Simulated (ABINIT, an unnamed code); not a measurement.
# K2Se (Fm-3m): G0W0 on several meshes in ABINIT, part 2 of 2

Wanted: mesh dependence of G0W0 for K2Se (Fm-3m).

ABINIT 10.8.3; LDA and many-body steps on it, plane waves. Known limits of the many-body steps: not at the basis limit; no spin-orbit coupling; coarse k mesh.

So far. Step 4 (2×2×2): The gap on the mesh goes from 1.90 eV to 3.10 eV, a correction of +1.21 eV. Step 5 (Empty states on the mesh, 4×4×4 mesh, 103 bands): On this mesh the gap is 1.896 eV.

### Step 6. Screening, 4×4×4 mesh, 95 bands, screening to 114.3 eV

This step: RPA screening on LDA, plane waves, norm-conserving pseudopotentials.

run.abi

```
acell 3*1.0 Angstrom
rprim 
  0.000000000000 3.838000000000 3.838000000000
  3.838000000000 0.000000000000 3.838000000000
  3.838000000000 3.838000000000 0.000000000000
ntypat 2
znucl 19 34
natom 3
typat 1 1 2
xred 
  0.250000000000 0.250000000000 0.250000000000
  0.750000000000 0.750000000000 0.750000000000
  0.000000000000 0.000000000000 0.000000000000
pp_dirpath "pseudos"
pseudos "K.upf, Se.upf"
ecut 48
ngkpt 4 4 4
nshiftk 1
shiftk 0 0 0
kptopt 1
chksymbreak 0
istwfk *1
occopt 1
irdwfk 1
optdriver 3
nband 95
ecuteps 4.2
inclvkb 2
awtr 1
symchi 1
indata_prefix "in"
outdata_prefix "out"
tmpdata_prefix "tmp"
```

The run is started by

```sh
> OMP_NUM_THREADS=1 mpirun -n 4 abinit run.abi > log
```

Numbers of over 12 decimals in the logs are rounded to 6 here.

The log of the run:

```text
.Version 10.8.3 of ABINIT. v10.8.2 released Aug 2026.

 Symmetries : space group Fm -3 m (#225); Bravais cF (face-center cubic)
[... echo of the input left out ...]
== DATASET  1 ==================================================================
-   mpi_nproc: 4, omp_nthreads: 1 (-1 if OMP is not activated)

--- !DatasetInfo
iteration_state: {dtset: 1, }
dimensions: {natom: 3, nkpt: 8, mband: 95, nsppol: 1, nspinor: 1, nspden: 1, mpw: 12180, }
cutoff_energies: {ecut:  48.0, pawecutdg:  -1.0, }
electrons: {nelect:   4.20000000E+01, charge:   0.00000000E+00, occopt:   1.00000000E+00, tsmear:   1.00000000E-02, }

 SCREENING: Calculation of the susceptibility and dielectric matrices

 Based on a program developped by R.W. Godby, V. Olevano, G. Onida, and L. Reining.
 Incorporated in ABINIT by V. Olevano, G.-M. Rignanese, and M. Torrent.
.Using double precision arithmetic ; gwpc =  8

[... cell and pseudopotentials left out ...]
--------------------------------------------------------------------------------

 ==== K-mesh for the wavefunctions ====
 Number of points in the irreducible wedge :     8
[... list of points left out ...]
 Together with 48 symmetry operations and time-reversal symmetry
 yields    64 points in the full Brillouin Zone.

 ==== Q-mesh for the screening function ====
 Number of points in the irreducible wedge :     8
[... list of points left out ...]
 Together with 48 symmetry operations and time-reversal symmetry
 yields    64 points in the full Brillouin Zone.

 setmesh: FFT mesh size selected  =    45x   45x   45
          total number of points  =        91125

 vcoul_init : cutoff-mode = AUXILIARY_FUNCTION
 q-points for optical limit:   1
     1)      0.000010    0.000020    0.000030

- screening: taking advantage of time-reversal symmetry
- Maximum band index for partially occupied states nbvw = 21
- Remaining bands to be divided among processors   nbcw = 74
- Number of bands treated by each node ~18

 Number of electrons calculated from density =   42.0000; Expected =   42.0000
 average of density, n =  0.055044
 r_s =    1.6308
 omega_plasma =   22.6313 [eV]

 calculating chi0 at frequencies [eV] :
  1    0.000000E+00    0.000000E+00
  2    0.000000E+00    2.263130E+01

--------------------------------------------------------------------------------
  q-point number  1        q = ( 0.000000, 0.000000, 0.000000) [r.l.u.]
--------------------------------------------------------------------------------
[... chi0 elements left out ...]
 For q-point:  0.000010 0.000020 0.000030
  dielectric constant =   3.2313
  dielectric constant without local fields =   4.0648

  Average fulfillment of the sum rule on Im[epsilon] for q-point    1 :     37.47  [%]
[... wings left out ...]
  q-point number  2        q = ( 0.250000, 0.000000, 0.000000) [r.l.u.]
--------------------------------------------------------------------------------
[... chi0 elements left out ...]
  Average fulfillment of the sum rule on Im[epsilon] for q-point    2 :     44.54  [%]

 [... 6 further q-points ...]
```

Numbers from this step:

```
ε∞ with local fields, on this mesh, along the program's q direction : 3.231
the same without local fields                                       : 4.065
plasma frequency                                                    : 22.63 eV
plane waves in the screening matrix                                 : 331
```

### Step 7. 4×4×4

This step: G0W0 on LDA, plane waves, norm-conserving pseudopotentials.

run.abi: that of step 6 with these lines changed.

```diff
@@ -24,8 +24,17 @@
 irdwfk 1
-optdriver 3
+optdriver 4
 nband 95
+gwcalctyp 0
+ecutsigx 48
+symsigma 1
+nkptgw 2
+kptgw 
+  0.5000000000 0.5000000000 0.0000000000
+  0.0000000000 0.0000000000 0.0000000000
+bdgw 
+  20 23
+  19 24
 ecuteps 4.2
-inclvkb 2
-awtr 1
-symchi 1
+irdscr 1
+ppmodel 1
 indata_prefix "in"
```

The log of the run:

```text
.Version 10.8.3 of ABINIT. v10.8.2 released Aug 2026.

 Symmetries : space group Fm -3 m (#225); Bravais cF (face-center cubic)
[... echo of the input left out ...]
== DATASET  1 ==================================================================
-   mpi_nproc: 4, omp_nthreads: 1 (-1 if OMP is not activated)

--- !DatasetInfo
iteration_state: {dtset: 1, }
dimensions: {natom: 3, nkpt: 8, mband: 95, nsppol: 1, nspinor: 1, nspden: 1, mpw: 12180, }
cutoff_energies: {ecut:  48.0, pawecutdg:  -1.0, }
electrons: {nelect:   4.20000000E+01, charge:   0.00000000E+00, occopt:   1.00000000E+00, tsmear:   1.00000000E-02, }

 SIGMA: Calculation of the GW corrections

 Based on a program developped by R.W. Godby, V. Olevano, G. Onida, and L. Reining.
 Incorporated in ABINIT by V. Olevano, G.-M. Rignanese, and M. Torrent.
.Using double precision arithmetic ; gwpc =  8

[... cell and pseudopotentials left out ...]
--------------------------------------------------------------------------------

 ==== K-mesh for the wavefunctions ====
 Number of points in the irreducible wedge :     8
[... list of points left out ...]
 Together with 48 symmetry operations and time-reversal symmetry
 yields    64 points in the full Brillouin Zone.

 ==== Q-mesh for screening function ====
 Number of points in the irreducible wedge :     8
[... list of points left out ...]
 Together with 48 symmetry operations and time-reversal symmetry
 yields    64 points in the full Brillouin Zone.

 vcoul_init : cutoff-mode = AUXILIARY_FUNCTION
 q-points for optical limit:   1
     1)      0.000010    0.000020    0.000030
 setmesh: FFT mesh size selected  =    64x   64x   64
          total number of points  =       262144

 Number of electrons calculated from density =   42.0000; Expected =   42.0000
[...]
number of omega for Sigma on real axis              0
 max omega for Sigma on real axis  [eV]           0.00
 zcut for avoiding poles [eV]                     0.10

 EPSILON^-1 parameters (SCR file):
 dimension of the eps^-1 matrix on file            331
 dimension of the eps^-1 matrix used               331
 number of plane-waves for wavefunctions         12039
 number of bands                                    95
 number of q-points in IBZ                           8
 number of frequencies                               2
 number of real frequencies                          1
 number of imag frequencies                          1

 matrix elements of self-energy operator (all in [eV])

 Perturbative Calculation

--- !SelfEnergy_ee
iteration_state: {dtset: 1, }
kpoint     : [   0.500,    0.500,    0.000, ]
spin       : 1
KS_gap     :    3.186
QP_gap     :    4.530
Delta_QP_KS:    1.343
data: !SigmaeeData |
     Band     E0 <VxcDFT>   SigX SigC(E0)      Z dSigC/dE  Sig(E)    E-E0       E
       20   1.333 -12.848 -15.538   1.867   0.793  -0.262 -13.501  -0.653   0.680
       21   1.333 -12.848 -15.538   1.867   0.793  -0.262 -13.501  -0.653   0.680
       22   4.519  -6.207  -2.586  -2.800   0.841  -0.190  -5.516   0.690   5.209
[...]
--- !SelfEnergy_ee
iteration_state: {dtset: 1, }
kpoint     : [   0.000,    0.000,    0.000, ]
spin       : 1
KS_gap     :    2.037
QP_gap     :    3.390
Delta_QP_KS:    1.353
data: !SigmaeeData |
     Band     E0 <VxcDFT>   SigX SigC(E0)      Z dSigC/dE  Sig(E)    E-E0       E
[...]
23   6.490  -8.986  -3.900  -3.089   0.829  -0.206  -7.330   1.657   8.146
       24   6.490  -8.986  -3.900  -3.089   0.829  -0.206  -7.330   1.657   8.146

== END DATASET(S) ==============================================================
================================================================================

 -outvars: echo values of variables after computation  --------
           etotal      0.0000000000E+00
            nband          95
             nkpt           8
          spgroup         225
 [... the other variables as echoed above ...]

 Calculation completed.
```

This step gave:

* G0W0 gap on the points computed: 3.292 eV
* starting gap on the mesh: 1.896 eV
* k of the valence top: 0.5, 0.5, 0
* k of the conduction bottom: 0, 0, 0
* Z at the valence top: 0.793
* Z at the conduction bottom: 0.84
* least direct G0W0 gap on the computed points: 3.391 eV

Against G0W0 in ABINIT (2×2×2 mesh, 95 bands, screening to 114.3 eV, Godby-Needs plasmon pole), the gap moves by +0.187 eV.

### Step 8. Side by side

```csv
run,mesh,bands,screening cutoff (eV),DFT gap (eV),gap on the mesh (eV),direct (eV),ε∞ used
2×2×2,2×2×2,95,114.3,1.896,3.105,3.217,4.53
4×4×4,4×4×4,95,114.3,1.896,3.292,3.391,3.23
```

### Step 9. Summary of results

```yaml
2x2x2: 3.105 eV
4x4x4: 3.292 eV
known_limits: not at the basis limit; no spin-orbit coupling; coarse k mesh
```

4×4×4: +0.187 eV against 2×2×2. Bands and cutoff are finite, so the gap is not at the basis limit. The miss can reach some tenths of an eV and take either sign; the mesh is an error of its own. In the G0W0 runs levels were corrected at 2 k points alone, so a gap called «on the mesh» is the least over those, and an edge elsewhere would be missed. The 2×2×2 mesh is coarse for this cell, which bears on the long-range parts of exchange and screening. The many-body steps are scalar-relativistic: spin-orbit coupling is not in them.

[Paths, hosts, dates, memory and timing lines, banners, echoed tables and standing remarks are left out of the program output.]

[Logs are printed without paths, hosts, clocks, repeated set-up lines and the standing remarks that a program may print on its own settings, such as how far it seeks lower states.]

[Runs of the session that timed out or met a known fault of the program may be left out.]

[Hosts, paths, dates, database ids (printed as entryN), source tags and the programs' standing remarks are cut or masked in the printed files.]

[G0W0 gaps are taken among the corrected bands and points alone; a level outside them can change the order at an edge.]

[Where the unnamed code stands beside ABINIT at settings called matched, ABINIT's density can come from a denser mesh and the files from another edition; pairs whose starting gaps differed by over 0.03 eV were left out, so agreement reads better than it is.]
